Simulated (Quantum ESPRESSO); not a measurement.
# Angle-resolved view of monolayer SnO, strain -4 %, part 2 of 2

Wanted: the bands by layer, the work function or ionisation potential, and valence spectra of monolayer SnO, strain -4 %. Spin–orbit coupling is left out of the bands unless a step names it.

Quantum ESPRESSO 7.5; DFT, PBEsol, plane waves, ultrasoft GBRV pseudopotentials, scalar-relativistic.

So far, gap on the k-mesh (eV): step 2 (relaxation) 2.48; step 3 (self-consistent run) 2.56.

### Step 6. Bands by layer

The bands are solved at chosen points on the fixed potential, and their plane-wave coefficients give each state's share by layer.

Input file bands.in:

```
&control
  calculation = 'bands'
  prefix = 'pes'
  outdir = './tmp'
  pseudo_dir = './pp'
  verbosity = 'high'
/
&system
  ibrav = 0
  nat = 4
  ntyp = 2
  ecutwfc = 40.0
  ecutrho = 200.0
  occupations = 'smearing'
  nbnd = 28
  smearing = 'fd'
  degauss = 0.00147
/
&electrons
  conv_thr = 2.4e-08
  mixing_beta = 0.3
  electron_maxstep = 120
  mixing_mode = 'local-TF'
  diago_full_acc = .true.
/
ATOMIC_SPECIES
Sn 118.7100 sn_pbesol_v1.4.uspp.F.UPF
O 15.9990 o_pbesol_v1.2.uspp.F.UPF
CELL_PARAMETERS angstrom
 3.646686090 -0.000000000 0.000000000
 0.487653100 3.613931550 0.000000000
 0.000000000 0.000000000 17.735519210
ATOMIC_POSITIONS crystal
Sn 0.014738760 0.014738870 0.569801810
O 1.015010520 0.514562320 0.500932290
O 0.514562290 1.015010330 0.500932300
Sn 0.514688430 0.514688480 0.432095540
K_POINTS crystal
46
 0.50000000 0.00000000 0.00000000 1
 0.45833333 0.00000000 0.00000000 1
 0.41666667 0.00000000 0.00000000 1
 0.37500000 0.00000000 0.00000000 1
 0.33333333 0.00000000 0.00000000 1
 0.29166667 0.00000000 0.00000000 1
 ! [... 38 more points ...]
 0.05555556 -0.05555556 0.00000000 1
 0.02777778 -0.02777778 0.00000000 1
```

Started as:

```console
OMP_NUM_THREADS=1 mpirun -n 4 pw.x -nk 4 -in bands.in > bands.out
```

Wall time 34 s (4 MPI ranks of Arm Neoverse V2, shared host).

A(k,E), total over k along the path and E. Zero: valence-band maximum.

Ten even steps from '_' (0.05 eV⁻¹) to '@' (4.13 eV⁻¹), each cell a mean:
```
++==--++****======::==**==::::..::====..____::..==%%%%======
__::--==++******##@@@@##**++----------..____::++==++++++++**
____..::..--======----==**==----------++++==::::**--..--++==
______::**==..____..==**----::....______..::--++--++++==..__
____..==--====----==::__::::::::..________..::..__..====----
..--==..____::----..______..::------------::____..::__..::--
++--__________________________..::--------::::::..__________
____________________________________________..______________
____________________________________________________________
____________________________________________________________
______________________________........______......__________
..::::::----====++++++++++++==--==++++++==::::::::::::----==
++::....::--::::............::++++------==::__________::--::
__..::::..________________::::..--======++##**--..::::..____
______......::::::......::....::..________..--==++==--::::::
__::----==++======++++--....::________________::....::--====
++::::::..____________::====..________________..----::..____
--++--____..::::::..__::::..::::::::::..____..::----::::::::
==------==--::::::====..________..::::--====::....--==::..::
__..--++++++======::::..______::::::::::..::--::::..::++++==
__..::____........::--==--::::______________..==--::::......
==::____________________::__________________::______________
```
Columns: k along the path (Å⁻¹) from 0 to 3.32 (not evenly spaced); rows upwards: E (eV) from -6.33 to 6.46.

A(k,E), top over k along the path and E. Zero: valence-band maximum.

Values in eV⁻¹, 12 rows by 16 columns, each cell a mean:
```
0.40 0.38 0.69 0.63 0.74 0.76 0.67 0.52 0.40 0.69 0.26 0.16 0.44 0.82 0.68 0.65
0.03 0.22 0.38 0.37 0.26 0.44 0.82 0.59 0.47 0.49 0.61 0.61 0.70 0.64 0.36 0.33
0.08 0.46 0.49 0.33 0.30 0.32 0.26 0.46 0.36 0.20 0.13 0.33 0.26 0.29 0.45 0.29
0.59 0.22 0.03 0.06 0.09 0.03 0.03 0.11 0.37 0.54 0.61 0.41 0.32 0.17 0.04 0.09
0.04 0.02 0.02 0.02 0.02 0.01 0.02 0.02 0.03 0.04 0.04 0.06 0.05 0.02 0.02 0.02
0.04 0.05 0.04 0.03 0.03 0.03 0.04 0.03 0.04 0.05 0.06 0.10 0.13 0.08 0.04 0.03
0.46 0.28 0.28 0.28 0.27 0.27 0.27 0.31 0.52 0.45 0.42 0.29 0.20 0.23 0.27 0.27
0.13 0.20 0.07 0.04 0.04 0.04 0.16 0.32 0.16 0.22 0.24 0.31 0.30 0.21 0.08 0.04
0.05 0.14 0.22 0.12 0.11 0.26 0.23 0.06 0.02 0.02 0.02 0.02 0.06 0.07 0.09 0.08
0.15 0.10 0.08 0.26 0.27 0.07 0.08 0.11 0.12 0.12 0.10 0.06 0.11 0.18 0.28 0.30
0.09 0.19 0.25 0.14 0.13 0.21 0.04 0.05 0.14 0.15 0.17 0.23 0.16 0.16 0.13 0.12
0.17 0.07 0.02 0.02 0.02 0.05 0.16 0.09 0.02 0.01 0.01 0.04 0.12 0.08 0.02 0.02
```
Columns: k along the path (Å⁻¹) from 0 to 3.32 (not evenly spaced); rows upwards: E (eV) from -6.33 to 6.46.

A(k,E), middle over k along the path and E. Zero: valence-band maximum.

Values in eV⁻¹, 12 rows by 16 columns, each cell a mean:
```
0.50 0.39 0.40 0.22 0.24 0.31 0.32 0.25 0.12 0.15 0.07 0.13 0.30 0.31 0.26 0.21
0.03 0.22 0.31 0.18 0.14 0.30 0.49 0.23 0.17 0.19 0.23 0.23 0.31 0.49 0.26 0.16
0.04 0.19 0.43 0.64 0.62 0.48 0.09 0.13 0.13 0.07 0.05 0.10 0.08 0.15 0.55 0.62
0.25 0.09 0.03 0.10 0.14 0.04 0.02 0.04 0.10 0.15 0.18 0.12 0.09 0.05 0.04 0.15
0.02 0.02 0.02 0.03 0.03 0.03 0.03 0.03 0.03 0.04 0.03 0.03 0.02 0.02 0.02 0.03
0.03 0.05 0.06 0.08 0.09 0.10 0.13 0.19 0.27 0.32 0.16 0.08 0.10 0.07 0.06 0.08
0.36 0.27 0.57 0.90 0.92 0.91 0.88 0.83 0.81 0.75 0.89 0.47 0.19 0.22 0.47 0.91
0.15 0.44 0.43 0.24 0.24 0.13 0.16 0.24 0.69 0.81 0.84 1.31 1.05 0.88 0.67 0.28
0.62 0.72 0.91 1.05 1.06 0.84 0.52 0.67 0.18 0.07 0.07 0.10 0.64 0.54 1.00 1.08
1.40 0.78 0.23 0.25 0.24 0.36 0.76 0.46 0.39 0.37 0.29 0.17 0.45 1.02 0.34 0.22
0.51 1.08 1.42 1.18 1.11 0.97 0.22 0.17 0.37 0.41 0.49 0.62 0.53 0.53 1.12 1.16
0.49 0.24 0.13 0.20 0.27 0.47 0.87 0.29 0.06 0.03 0.03 0.22 0.48 0.37 0.18 0.21
```
Columns: k along the path (Å⁻¹) from 0 to 3.32 (not evenly spaced); rows upwards: E (eV) from -6.33 to 6.46.

Peaks of A(k,E) at the labelled points: for each region the eleven nearest the zero at most, each over 6 % of that point's highest, and the highest may be left out; weight and spread sum the levels within three half widths or 0.3 eV, so near peaks share levels. Peaks of the spectral function, the first 40 of 102 rows:

| point | weight on | E (eV) | A (1/eV) | weight near the peak | rms spread of levels (eV) |
| --- | --- | --- | --- | --- | --- |
| S | total | -4.17 | 4.38 | 2 | 0.002 |
| S | total | -3.25 | 4.379 | 2 | 0.005 |
| S | total | -0.69 | 4.275 | 2 | 0.002 |
| S | total | 2.85 | 4.255 | 2 | 0.002 |
| S | total | 6.33 | 4.254 | 2 | 0.003 |
| S | top | -4.17 | 0.477 | 0.22 | 0.002 |
| S | top | -3.25 | 0.197 | 0.083 | 0.005 |
| S | top | -0.69 | 1.499 | 0.704 | 0.001 |
| S | top | 2.85 | 1.665 | 0.783 | 0.001 |
| S | top | 6.33 | 1.128 | 0.53 | 0.002 |
| S | middle | -4.17 | 2.677 | 1.215 | 0.002 |
| S | middle | -3.25 | 3.554 | 1.64 | 0.005 |
| S | middle | -0.69 | 1.09 | 0.505 | 0.002 |
| S | middle | 2.85 | 0.699 | 0.326 | 0.002 |
| S | middle | 6.33 | 1.541 | 0.725 | 0.003 |
| Γ | total | -5.19 | 2.404 | 2 | 0.215 |
| Γ | total | -4.77 | 2.45 | 2 | 0.215 |
| Γ | total | -3.97 | 2.274 | 1 | 0 |
| Γ | total | -2.43 | 2.847 | 2 | 0.117 |
| Γ | total | -2.25 | 2.847 | 2 | 0.117 |
| Γ | total | -0.41 | 4.242 | 2 | 0.016 |
| Γ | total | 3.31 | 2.367 | 1 | 0 |
| Γ | total | 3.79 | 2.393 | 1 | 0 |
| Γ | total | 5.21 | 3.058 | 3 | 0.165 |
| Γ | total | 5.49 | 4.142 | 3 | 0.165 |
| Γ | total | 6.27 | 2.826 | 2 | 0.141 |
| Γ | top | -5.19 | 0.122 | 0.097 | 0.214 |
| Γ | top | -4.77 | 0.153 | 0.097 | 0.214 |
| Γ | top | -3.97 | 0.868 | 0.405 | 0 |
| Γ | top | -2.23 | 0.166 | 0.091 | 0.107 |
| Γ | top | -0.39 | 0.732 | 0.344 | 0.007 |
| Γ | top | 3.31 | 0.583 | 0.254 | 0 |
| Γ | top | 3.79 | 0.417 | 0.165 | 0 |
| Γ | top | 5.53 | 1.23 | 0.713 | 0.124 |
| Γ | top | 6.27 | 0.972 | 0.609 | 0.137 |
| Γ | middle | -5.19 | 1.908 | 1.594 | 0.215 |
| Γ | middle | -4.77 | 1.886 | 1.594 | 0.215 |
| Γ | middle | -3.97 | 0.418 | 0.143 | 0 |
| Γ | middle | -2.45 | 2.268 | 1.491 | 0.116 |
| Γ | middle | -0.43 | 2.474 | 1.166 | 0.013 |

States with weight above 0.08 nearest the zero at S of the zone, within the window kept, -6.6 to 6.5 eV (levels that the program groups as degenerate share a row):

| E (eV) | weight, total | weight, top | weight, middle |
| --- | --- | --- | --- |
| -6.33 | 1.00 | 0.19 | 0.48 |
| -6.32 | 1.00 | 0.17 | 0.48 |
| -4.16 | 1.00 | 0.12 | 0.61 |
| -4.16 | 1.00 | 0.10 | 0.61 |
| -3.25 | 1.00 | 0.04 | 0.82 |
| -3.24 | 1.00 | 0.04 | 0.82 |
| -0.69 | 1.00 | 0.59 | 0.25 |
| -0.68 | 1.00 | 0.12 | 0.25 |
| 2.86 | 1.00 | 0.73 | 0.16 |
| 2.86 | 1.00 | 0.05 | 0.16 |

States with weight above 0.08 nearest the zero at Γ of the zone, within the window kept, -6.6 to 6.5 eV (levels that the program groups as degenerate share a row):

| E (eV) | weight, total | weight, top | weight, middle |
| --- | --- | --- | --- |
| -5.20 | 1.00 | 0.04 | 0.81 |
| -4.77 | 1.00 | 0.05 | 0.79 |
| -3.97 | 1.00 | 0.41 | 0.14 |
| -2.46 | 1.00 | 0.03 | 0.87 |
| -2.22 | 1.00 | 0.06 | 0.62 |
| -0.43 | 1.00 | 0.02 | 0.90 |
| -0.39 | 1.00 | 0.33 | 0.27 |
| 3.32 | 1.00 | 0.25 | 0.39 |
| 3.79 | 1.00 | 0.17 | 0.52 |
| 5.18 | 1.00 | 0.08 | 0.06 |

States with weight above 0.08 nearest the zero at N of the zone, within the window kept, -6.6 to 6.5 eV (levels that the program groups as degenerate share a row):

| E (eV) | weight, total | weight, top | weight, middle |
| --- | --- | --- | --- |
| -4.75 | 1.00 | 0.16 | 0.44 |
| -4.00 | 1.00 | 0.14 | 0.47 |
| -1.38 | 1.00 | 0.01 | 0.92 |
| -1.06 | 1.00 | 0.39 | 0.16 |
| -0.36 | 1.00 | 0.40 | 0.16 |
| 0.00 | 1.00 | 0.01 | 0.93 |
| 2.75 | 1.00 | 0.43 | 0.09 |
| 3.23 | 1.00 | 0.39 | 0.14 |
| 4.92 | 1.00 | 0.41 | 0.15 |
| 5.48 | 1.00 | 0.40 | 0.16 |

States with weight above 0.08 nearest the zero at P of the zone, within the window kept, -6.6 to 6.5 eV (levels that the program groups as degenerate share a row):

| E (eV) | weight, total | weight, top | weight, middle |
| --- | --- | --- | --- |
| -4.75 | 1.00 | 0.16 | 0.44 |
| -4.00 | 1.00 | 0.14 | 0.47 |
| -1.38 | 1.00 | 0.01 | 0.92 |
| -1.06 | 1.00 | 0.39 | 0.16 |
| -0.36 | 1.00 | 0.40 | 0.16 |
| 0.00 | 1.00 | 0.01 | 0.93 |
| 2.75 | 1.00 | 0.43 | 0.09 |
| 3.23 | 1.00 | 0.39 | 0.14 |
| 4.92 | 1.00 | 0.41 | 0.15 |
| 5.48 | 1.00 | 0.40 | 0.16 |

### Step 7. Summary of results

| Quantity | Value |
| --- | --- |
| ionisation potential | 5.50 eV |
| electron affinity (Kohn–Sham) | 3.04 eV |

In words: The valence top of monolayer SnO, strain -4 % lies 5.50 eV below the vacuum and the lowest empty level 3.04 eV. The gap on the path is indirect, between two points on the line from P to Γ. At 21.2 eV the valence spectrum has its highest listed peaks within 10.8 eV at 0.3 eV (O 2p), 2.3 eV (O 2p), 3.1 eV (O 2p), 3.7 eV (O 2p) and 4.6 eV (O 2p). At 1486.7 eV the valence spectrum has its highest listed peaks within 13 eV at 0.3 eV (mixed, Sn 5s leading), 1.3 eV (mixed, Sn 5s leading), 4.6 eV (mixed, Sn 5s leading), 5.4 eV (mixed, Sn 5s leading) and 7.4 eV (Sn 5s), and the deeper Sn 4d line at 20.2 eV is higher still (without the spin–orbit splitting that a measurement shows). The shell named is the one with most of the intensity, cross sections included, not always the one with most states there. In the main run, from 1486.7 eV towards hard X-rays the Sn 5s share grows by 16 points, as its cross section falls more slowly with photon energy than those of the shells it gains on. The strain counts from the parent's lattice, not from this functional's own. Where the k-mesh misses a band edge that the path finds, ionisation potential and affinity are moved to the path's edges (step: bands potential). Semilocal functionals put filled localised shells such as Sn 4d too near the top of the filled states. Spin–orbit coupling is left out, which matters for the heavy atoms here. The affinity uses the Kohn–Sham gap, which is too small, so the true affinity is lower and the true ionisation potential usually higher.

[Logs are printed without paths, hosts, clocks, repeated set-up lines and the standing remarks that a program may print on its own settings, such as how far it seeks lower states.]

[Hosts, paths, dates, database ids (printed as entryN), source tags and the programs' standing remarks are cut or masked in the printed files.]

[Maps of the electrostatic potential energy from the unnamed code leave out the sawtooth potential of an applied field or a dipole correction, so their vacuum need not be flat; work functions include it.]
